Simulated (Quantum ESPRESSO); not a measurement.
# KF (Carobbiite): functionals and potentials for phonons, part 3 of 4

Wanted: the same phonon run on KF (Carobbiite) at several levels.

Quantum ESPRESSO 7.5; DFT LDA, scalar-relativistic, plane waves, PseudoDojo norm-conserving pseudopotentials.

So far, mean static dielectric tensor (ions relaxed, fixed cell): step 6 (zone-centre analysis) 5.43.

## 9. Self-consistent run for the response, PBE, PseudoDojo NC

Level of this step: DFT PBE, scalar-relativistic, plane waves, PseudoDojo norm-conserving pseudopotentials (Quantum ESPRESSO).

scf.in

```
&control
   calculation = 'scf'
   prefix = 'x'
   outdir = './tmp'
   pseudo_dir = './pseudo'
   tprnfor = .true.
   tstress = .true.
/
&system
   ibrav = 0
   nat = 2
   ntyp = 2
   ecutwfc = 84.0
   occupations = 'fixed'
   nbnd = 10
/
&electrons
   conv_thr = 1.0d-12
   mixing_beta = 0.7
   electron_maxstep = 100
/
ATOMIC_SPECIES
 K      39.0983  K.upf
 F      18.9984  F.upf
CELL_PARAMETERS angstrom
     0.000000000    2.707892451    2.707892451
     2.707892451    0.000000000    2.707892451
     2.707892451    2.707892451    0.000000000
ATOMIC_POSITIONS crystal
 K      0.000000000   0.000000000   0.000000000
 F      0.500000000   0.500000000   0.500000000
K_POINTS automatic
 6 6 6 0 0 0
```

Command:

```
$ OMP_NUM_THREADS=1 mpirun -n 4 pw.x -nk 4 -in scf.in > scf.out
```

Log:

```text
[banners, grids, parts of the stress and lines that vanish by symmetry left out]
[banner, memory and clock lines left out]
Program PWSCF v.7.5

[...]
kinetic-energy cutoff     =      84.0000  Ry
     charge density cutoff     =     336.0000  Ry
     scf convergence threshold =      1.0E-12
[...]
Exchange-correlation= PBE
                           (   1   4   3   4   0   0   0)
[...]
48 Sym. Ops., with inversion, found
[...]
number of k points=    16
[...]
End of self-consistent calculation
[...]
highest occupied, lowest unoccupied level (ev):     1.2639    7.2546
!    total energy              =    -109.64947069 Ry
[...]
convergence has been achieved in  11 iterations
[...]
atom    1 type  1   force =     0.00000000    0.00000000   -0.00000000
     atom    2 type  2   force =    -0.00000000   -0.00000000    0.00000000
     Total force =     0.000000     Total SCF correction =     0.000000
[...]
total   stress  (Ry/bohr**3)                   (kbar)     P=       -0.02
[...]
XML data file, charge density, pseudopotentials, collected wavefunctions
```

Elapsed: 13 s, on 4 MPI ranks of Intel Xeon at 2.50GHz (Skylake/Cascade Lake), shared host; 51 s of CPU time.

Read from the output:

* pressure: -0.002 GPa
* gap on the k-mesh: 5.991 eV

## 10. Zone-centre response, PBE, PseudoDojo NC

It starts from a fresh copy of the ground state of step 9.

ph.in

```
phonons
&inputph
   prefix = 'x'
   outdir = './tmp'
   fildyn = 'g.dyn'
   tr2_ph = 1.0d-18
   epsil = .true.
/
0.000000000000 0.000000000000 0.000000000000
```

Command:

```
$ OMP_NUM_THREADS=1 mpirun -n 4 ph.x -nk 4 -in ph.in > ph.out
```

Log:

```text
[banners, grids, parts of the stress and lines that vanish by symmetry left out]
[banner, memory and clock lines left out]
Program PHONON v.7.5

[...]
Exchange-correlation= PBE
                           (   1   4   3   4   0   0   0)
[...]
kinetic-energy cut-off    =      84.0000  Ry
     charge density cut-off    =     336.0000  Ry
     convergence threshold     =      1.0E-18
[...]
Exchange-correlation= PBE
                           (   1   4   3   4   0   0   0)
[...]
q = (   0.0000000   0.0000000   0.0000000 )
     49 Sym.Ops. (with q -> -q+G )
     G cutoff =  445.7282  (  27941 G-vectors)     FFT grid: ( 45, 45, 45)
     number of k points=    16
[...]
Mode symmetry, O_h (m-3m)  point group:
[...]
Dielectric constant
[...]
End of electric fields calculation
          Dielectric constant in cartesian axis
          (       1.954639090       0.000000000       0.000000000 )
[...]
Ey  (        0.00000        1.13332        0.00000 )
      Ez  (       -0.00000       -0.00000        1.13332 )
           atom    2  F     Mean Z*:       -1.13326
      Ex  (       -1.13326       -0.00000       -0.00000 )
      Ey  (       -0.00000       -1.13326       -0.00000 )
      Ez  (       -0.00000       -0.00000       -1.13326 )
          Effective charges Sum: Mean:        0.00006
[...]
Effective charges (d Force / dE) in cartesian axis with asr applied:
           atom    1  K     Mean Z*:        1.13329
[...]
atom    2  F     Mean Z*:       -1.13329
[...]
q = (    0.000000000   0.000000000   0.000000000 )
[...]
freq (    1) =      -0.066010 [THz] =      -2.201858 [cm-1]
     freq (    2) =      -0.066010 [THz] =      -2.201858 [cm-1]
     freq (    3) =      -0.066010 [THz] =      -2.201858 [cm-1]
     freq (    4) =       4.942715 [THz] =     164.871227 [cm-1]
     freq (    5) =       4.942715 [THz] =     164.871227 [cm-1]
     freq (    6) =       4.942715 [THz] =     164.871227 [cm-1]
[...]
Mode symmetry, O_h (m-3m)  point group:
     freq (   1-   3) =         -2.2  [cm-1]   --> T_1u G_15  G_4- I
     freq (   4-   6) =        164.9  [cm-1]   --> T_1u G_15  G_4- I
```

Run time: 3.3 min. Hardware: 4 MPI ranks.

Numbers from this step:

```yaml
miss_of_the_charge_sum_rule: 6.00e-5 e
largest_acoustic_frequency_at_the_zone_centre_before_the_sum_rule: -2.2 cm⁻¹
highest_optical_zone_centre_mode_no_lo_to_term: 164.9 cm⁻¹
lowest_optical_zone_centre_mode: 164.9 cm⁻¹
mean_high_frequency_dielectric_constant: 1.955
largest_born_charge_in_size_third_of_the_trace: 1.133 e
```

Born charge (rows field, columns displacement), before the sum rule (e), principal values of the symmetric part by kind of site:

```tsv
atom	atoms with these values	low	middle	high	mean
K1	1	1.13	1.13	1.13	1.13
F2	1	-1.13	-1.13	-1.13	-1.13
```

In full for F2:

```
-1.13  0.00  0.00
 0.00 -1.13  0.00
 0.00  0.00 -1.13
```

The acoustic modes at Γ come out as far as 2.2 cm⁻¹ from zero, where they should vanish, a small numerical error; the Born charges miss their sum rule by 6.0e-5 e, which is good.

## 11. Modes with the sum rule, PBE, PseudoDojo NC

dynmat.in

```
&input
   fildyn = 'g.dyn'
   asr = 'simple'
   fileig = 'dynmat.eig'
   lperm = .true.
/
```

Command:

```
$ dynmat.x -in dynmat.in > dynmat.out
```

Log:

```text
[banners, grids, parts of the stress and lines that vanish by symmetry left out]
[banner, memory and clock lines left out]
Program DYNMAT v.7.5

     Reading Dynamical Matrix from file g.dyn
     ...Force constants read
     ...epsilon and Z* read
     A direction for q was not specified:TO-LO splitting will be absent

     Polarizability (A^3 units)
     multiply by 0.758603 for Clausius-Mossotti correction
         3.016849    0.000000   -0.000000
         0.000000    3.016849    0.000000
[...]
IR activities are in (D/A)^2/amu units

# mode   [cm-1]    [THz]      IR
    1      0.00    0.0000    0.0000
    2      0.00    0.0000    0.0000
    3      0.00    0.0000    0.0000
    4    164.90    4.9437    2.3175
    5    164.90    4.9437    2.3175
    6    164.90    4.9437    2.3175

Electronic dielectric permittivity tensor (relative, adimensional)
[...]
... with zone-center polar mode contributions
[...]
0.000000    6.531743    0.000000
         0.000000    0.000000    6.531743
```

Wall time 0.76 s (1 thread).

Numbers from this step:

```
mean static dielectric constant : 6.532
```

Unit eigenvectors of the mass-weighted matrix after the sum rule; no LO-TO term. The modes at Γ (shares of kinetic energy by element, %):

```tsv
mode	frequency (cm⁻¹)	symmetry	K %	F %
1	0.0	acoustic	67	33
2	0.0	acoustic	67	33
3	0.0	acoustic	67	33
4	164.9	T1u	33	67
5	164.9	T1u	33	67
6	164.9	T1u	33	67
```

With PBE and PseudoDojo NC the highest optical mode lies at 165 cm⁻¹, -21.8 % from the first level, in a cell 15.7 % larger.

## 12. Check by a frozen phonon, PBE, PseudoDojo NC

The atoms are moved along one mode, by 0.015 Å at most in any Cartesian component, and the restoring forces give its frequency without the response code: a check of the response kernel of this functional.

frozen.in

```
&control
   calculation = 'scf'
   prefix = 'x'
   outdir = './tmp'
   pseudo_dir = './pseudo'
   tprnfor = .true.
/
&system
   ibrav = 0
   nat = 2
   ntyp = 2
   ecutwfc = 84.0
   occupations = 'fixed'
   nbnd = 10
/
&electrons
   conv_thr = 1.0d-11
   mixing_beta = 0.7
   electron_maxstep = 100
/
ATOMIC_SPECIES
 K      39.0983  K.upf
 F      18.9984  F.upf
CELL_PARAMETERS angstrom
     0.000000000    2.707892451    2.707892451
     2.707892451    0.000000000    2.707892451
     2.707892451    2.707892451    0.000000000
ATOMIC_POSITIONS crystal
 K      0.001345872  -0.001345872  -0.001345872
 F      0.497230318   0.502769682   0.502769682
K_POINTS automatic
 6 6 6 0 0 0
```

Command:

```
$ OMP_NUM_THREADS=1 mpirun -n 4 pw.x -nk 4 -in frozen.in > frozen.out
```

Log:

```text
[banners, grids, parts of the stress and lines that vanish by symmetry left out]
[banner, memory and clock lines left out]
Program PWSCF v.7.5

     Message from routine setup:
     using ibrav=0 with symmetry is DISCOURAGED, use correct ibrav instead

     G-vector sticks info

     bravais-lattice index     =            0
     lattice parameter (alat)  =       7.2368  a.u.
     unit-cell volume          =     267.9914 (a.u.)^3
     number of atoms/cell      =            2
     number of atomic types    =            2
     number of electrons       =        16.00
     number of Kohn-Sham states=           10
     kinetic-energy cutoff     =      84.0000  Ry
     charge density cutoff     =     336.0000  Ry
     scf convergence threshold =      1.0E-11
     mixing beta               =       0.7000
     number of iterations used =            8  plain     mixing
     Exchange-correlation= PBE
                           (   1   4   3   4   0   0   0)

     celldm(1)=   7.236778  celldm(2)=   0.000000  celldm(3)=   0.000000
     celldm(4)=   0.000000  celldm(5)=   0.000000  celldm(6)=   0.000000

     crystal axes: (cart. coord. in units of alat)
               a(1) = (   0.000000   0.707107   0.707107 )
               a(2) = (   0.707107   0.000000   0.707107 )
               a(3) = (   0.707107   0.707107   0.000000 )

     reciprocal axes: (cart. coord. in units 2 pi/alat)
               b(1) = ( -0.707107  0.707107  0.707107 )
               b(2) = (  0.707107 -0.707107  0.707107 )
               b(3) = (  0.707107  0.707107 -0.707107 )

     PseudoPot. # 1 for K  read from file:
     ./pseudo/K.upf
     Pseudo is Norm-conserving + core correction, Zval =  9.0
     Using radial grid of 2222 points,  6 beta functions with:
                l(1) =   0
                l(2) =   0
                l(3) =   1
                l(4) =   1
                l(5) =   2
                l(6) =   2

     PseudoPot. # 2 for F  read from file:
     ./pseudo/F.upf
     Pseudo is Norm-conserving + core correction, Zval =  7.0
     Using radial grid of  832 points,  5 beta functions with:
                l(1) =   0
                l(2) =   0
                l(3) =   1
                l(4) =   1
                l(5) =   2

     atomic species   valence    mass     pseudopotential
     K                 9.00    39.09830     K ( 1.00)
     F                 7.00    18.99840     F ( 1.00)

      8 Sym. Ops. (no inversion) found

   Cartesian axes

     site n.     atom                  positions (alat units)
         1        K      tau(   1) = (  -0.0019034  -0.0000000   0.0000000  )
         2        F      tau(   2) = (   0.7110237   0.7071068   0.7071068  )

     number of k points=    30
                       cart. coord. in units 2pi/alat
        k(    1) = (   0.0000000   0.0000000   0.0000000), wk =   0.0092593
        k(    2) = (   0.1178511   0.1178511  -0.1178511), wk =   0.0740741
        k(    3) = (   0.2357023   0.2357023  -0.2357023), wk =   0.0740741
        [... further k-points left out ...]

     Dense  grid:    27941 G-vectors     FFT dimensions: (  45,  45,  45)

     Initial potential from superposition of free atoms

     starting charge      15.9808, renormalised to      16.0000
     Starting wfcs are    9 randomized atomic wfcs +    1 random wfcs

     per-process dynamical memory:    26.4 Mb

     Self-consistent Calculation

     iteration #  1     ecut=    84.00 Ry     beta= 0.70
     Davidson diagonalization with overlap
     ethr =  1.00E-02,  avg # of iterations =  5.9

     total energy              =    -109.51986944 Ry
     estimated scf accuracy    <       0.28119886 Ry

     iteration #  2     ecut=    84.00 Ry     beta= 0.70
     Davidson diagonalization with overlap
     ethr =  1.76E-03,  avg # of iterations =  3.1

     total energy              =    -109.57289549 Ry
     estimated scf accuracy    <       0.34889611 Ry

     iteration #  3     ecut=    84.00 Ry     beta= 0.70
     Davidson diagonalization with overlap
     ethr =  1.76E-03,  avg # of iterations =  2.1

     total energy              =    -109.64861717 Ry
     estimated scf accuracy    <       0.00250051 Ry

     iteration #  4     ecut=    84.00 Ry     beta= 0.70
     Davidson diagonalization with overlap
     ethr =  1.56E-05,  avg # of iterations =  5.6

     total energy              =    -109.64941869 Ry
     estimated scf accuracy    <       0.00022460 Ry

     iteration #  5     ecut=    84.00 Ry     beta= 0.70
     Davidson diagonalization with overlap
     ethr =  1.40E-06,  avg # of iterations =  4.0

     total energy              =    -109.64943994 Ry
     estimated scf accuracy    <       0.00001644 Ry

     iteration #  6     ecut=    84.00 Ry     beta= 0.70
     Davidson diagonalization with overlap
     ethr =  1.03E-07,  avg # of iterations =  2.9

     total energy              =    -109.64944688 Ry
     estimated scf accuracy    <       0.00000279 Ry

     iteration #  7     ecut=    84.00 Ry     beta= 0.70
     Davidson diagonalization with overlap
     ethr =  1.74E-08,  avg # of iterations =  2.1

     total energy              =    -109.64944731 Ry
     estimated scf accuracy    <       0.00000010 Ry

     iteration #  8     ecut=    84.00 Ry     beta= 0.70
     Davidson diagonalization with overlap
     ethr =  6.42E-10,  avg # of iterations =  2.9

     total energy              =    -109.64944733 Ry
     estimated scf accuracy    <          5.7E-09 Ry

     iteration #  9     ecut=    84.00 Ry     beta= 0.70
     Davidson diagonalization with overlap
     ethr =  3.53E-11,  avg # of iterations =  3.6

     total energy              =    -109.64944733 Ry
     estimated scf accuracy    <          1.4E-10 Ry

     iteration # 10     ecut=    84.00 Ry     beta= 0.70
     Davidson diagonalization with overlap
     ethr =  8.88E-13,  avg # of iterations =  3.9

     total energy              =    -109.64944733 Ry
     estimated scf accuracy    <          3.7E-11 Ry

     iteration # 11     ecut=    84.00 Ry     beta= 0.70
     Davidson diagonalization with overlap
     ethr =  2.31E-13,  avg # of iterations =  2.4

     End of self-consistent calculation

          k = 0.0000 0.0000 0.0000 (  3479 PWs)   bands (ev):

   -24.9669 -17.3141  -8.2441  -8.2441  -8.2441   1.2635   1.2635   1.2637
     7.2544  11.8418

          k = 0.1179 0.1179-0.1179 (  3509 PWs)   bands (ev):

   -24.9476 -17.3311  -8.3078  -8.2528  -8.2528   1.0465   1.1829   1.1831
     7.9700  11.4637

     [... levels at further k-points left out ...]

     highest occupied, lowest unoccupied level (ev):     1.2637    7.2544

!    total energy              =    -109.64944733 Ry
     estimated scf accuracy    <          1.1E-12 Ry

     The total energy is the sum of the following terms:
     one-electron contribution =     -42.90523496 Ry
     hartree contribution      =      28.90644818 Ry
     xc contribution           =     -23.99779400 Ry
     ewald contribution        =     -71.65286655 Ry

     convergence has been achieved in  11 iterations

     Forces acting on atoms (cartesian axes, Ry/au):

     atom    1 type  1   force =     0.00111081   -0.00000000    0.00000000
     atom    2 type  2   force =    -0.00111081    0.00000000   -0.00000000

     Total force =     0.001571     Total SCF correction =     0.000001

     XML data file, charge density, pseudopotentials, collected wavefunctions
```

It took 20 s on 4 MPI ranks; 79 s of CPU time.

Read from the output:

```yaml
frequency_from_the_forces: 165.1 cm⁻¹
frequency_from_linear_response: 164.9 cm⁻¹
```

The forces give 165.1 cm⁻¹ against 164.9 cm⁻¹ from linear response after the sum rule.

## 13. The LO-TO splitting (0 0 1)

dynmat.in

```
&input
   fildyn = 'g.dyn'
   asr = 'simple'
   fileig = 'dynmat.eig'
   q(1) = 0.0
   q(2) = 0.0
   q(3) = 1.0
/
```

Command:

```
$ dynmat.x -in dynmat.in > dynmat.out
```

Log:

```text
[banner, memory and clock lines left out]
Program DYNMAT v.7.5

     Reading Dynamical Matrix from file g.dyn
     ...Force constants read
     ...epsilon and Z* read

     Polarizability (A^3 units)
     multiply by 0.758603 for Clausius-Mossotti correction
         3.016849    0.000000   -0.000000
         0.000000    3.016849    0.000000
         0.000000    0.000000    3.016849

     IR activities are in (D/A)^2/amu units

# mode   [cm-1]    [THz]      IR
    1     -0.00   -0.0000    0.0000
    2      0.00    0.0000    0.0000
    3      0.00    0.0000    0.0000
    4    164.90    4.9437    2.3175
    5    164.90    4.9437    2.3175
    6    301.45    9.0372    2.3175
```

The job ended after 0.72 s (1 thread).

This step gave:

```yaml
highest_mode_moved_by_the_lo_to_term: 301.4 cm⁻¹
```

Zone-centre frequencies as printed; negative means imaginary. Modes:

```tsv
mode	frequency (cm⁻¹)
1	0
2	0
3	0
4	164.9
5	164.9
6	301.4
```

The field moves one mode, from 165 to 301 cm⁻¹; the others stay.

## 14. Relaxation, PBEsol, PseudoDojo NC

The potential files change with the level, under the same file names as before.

This step: DFT PBEsol, scalar-relativistic, plane waves, PseudoDojo norm-conserving pseudopotentials (Quantum ESPRESSO 7.5).

relax.in

```
&control
   calculation = 'vc-relax'
   prefix = 'x'
   outdir = './tmp'
   pseudo_dir = './pseudo'
   tprnfor = .true.
   tstress = .true.
   forc_conv_thr = 2.0d-05
   etot_conv_thr = 1.0d-07
   nstep = 40
/
&system
   ibrav = 0
   nat = 2
   ntyp = 2
   ecutwfc = 101
   occupations = 'fixed'
   nbnd = 10
/
&electrons
   conv_thr = 1.0d-11
   mixing_beta = 0.7
   electron_maxstep = 100
/
&ions
/
&cell
   press_conv_thr = 0.2
/
ATOMIC_SPECIES
 K      39.0983  K.upf
 F      18.9984  F.upf
CELL_PARAMETERS angstrom
     0.000000000    2.579171344    2.579171344
     2.579171344    0.000000000    2.579171344
     2.579171344    2.579171344    0.000000000
ATOMIC_POSITIONS crystal
 K      0.000000000   0.000000000   0.000000000
 F      0.500000000   0.500000000   0.500000000
K_POINTS automatic
 6 6 6 0 0 0
```

Command:

```
$ OMP_NUM_THREADS=1 mpirun -n 4 pw.x -nk 4 -in relax.in > relax.out
```

Log:

```text
[banners, grids, parts of the stress and lines that vanish by symmetry left out]
[banner, memory and clock lines left out]
Program PWSCF v.7.5

[...]
kinetic-energy cutoff     =     101.0000  Ry
     charge density cutoff     =     404.0000  Ry
     scf convergence threshold =      1.0E-11
[...]
energy convergence thresh.=      1.0E-07
     force convergence thresh. =      2.0E-05
     press convergence thresh. =      2.0E-01
     Exchange-correlation= PBESOL
                           (   1   4  10   8   0   0   0)
[...]
48 Sym. Ops., with inversion, found
[...]
number of k points=    16
[...]
End of self-consistent calculation
[...]
highest occupied, lowest unoccupied level (ev):     2.2208    8.8481
!    total energy              =    -109.33824288 Ry
[...]
convergence has been achieved in  11 iterations
[...]
kinetic-energy cutoff     =     101.0000  Ry
     charge density cutoff     =     404.0000  Ry
     scf convergence threshold =      1.0E-13
[...]
press convergence thresh. =      2.0E-01
     Exchange-correlation= PBESOL
                           (   1   4  10   8   0   0   0)
[...]
48 Sym. Ops., with inversion, found
[...]
number of k points=    16
[...]
End of self-consistent calculation
[...]
highest occupied, lowest unoccupied level (ev):     1.6011    7.7832
!    total energy              =    -109.34034540 Ry
[...]
convergence has been achieved in  13 iterations
[...]
atom    1 type  1   force =    -0.00000000   -0.00000000   -0.00000000
     atom    2 type  2   force =     0.00000000    0.00000000   -0.00000000
     Total force =     0.000000     Total SCF correction =     0.000000
[...]
total   stress  (Ry/bohr**3)                   (kbar)     P=        0.04
[...]
XML data file, charge density, pseudopotentials, collected wavefunctions
```

Elapsed: 79 s, on 4 MPI ranks; 5.2 min of CPU time.

Step by step:

```tsv
step	energy less that of the first step (eV)	largest force (eV/Å)	pressure (GPa)	volume (Å³)
1	0.0000	0.0000	3.37	34.31
2	-0.0109	0.0000	2.55	34.91
3	-0.0197	0.0000	1.74	35.57
4	-0.0271	0.0000	0.65	36.57
5	-0.0285	0.0000	0.05	37.20
6	-0.0285	0.0000	0.00	37.25
7	-0.0285	0.0000	0.00	37.25
8	-0.0286	0.0000	0.00	37.25
```

```tsv
conventional cell, symmetrised	before	after	change
a (Å)	5.158	5.302	+2.8 %
b (Å)	5.158	5.302	+2.8 %
c (Å)	5.158	5.302	+2.8 %
volume (Å³/atom)	17.16	18.63	+8.6 %
```

The relaxed structure:

```cif
data_structure
_symmetry_space_group_name_H-M 'P 1'
_symmetry_Int_Tables_number 1
_cell_length_a 3.7488
_cell_length_b 3.7488
_cell_length_c 3.7488
_cell_angle_alpha 60.000
_cell_angle_beta 60.000
_cell_angle_gamma 60.000
_cell_volume 37.25
loop_
_atom_site_label
_atom_site_type_symbol
_atom_site_fract_x
_atom_site_fract_y
_atom_site_fract_z
_atom_site_occupancy
K1 K 0.00000 0.00000 0.00000 1
F2 F 0.50000 0.50000 0.50000 1
```

This step gave:

* volume per atom: 18.63 Å³
* pressure: 0.004 GPa
* gap on the k-mesh: 6.182 eV

The volume changes by +8.6 % from the cell with which this run began.

[end of part 3 of 4]

[Host names and launcher messages were left out of these logs when they were recorded.]

[Logs are printed without paths, hosts, clocks, repeated set-up lines and the standing remarks that a program may print on its own settings, such as how far it seeks lower states.]

[Hosts, paths, dates, database ids (printed as entryN), source tags and the programs' standing remarks are cut or masked in the printed files.]
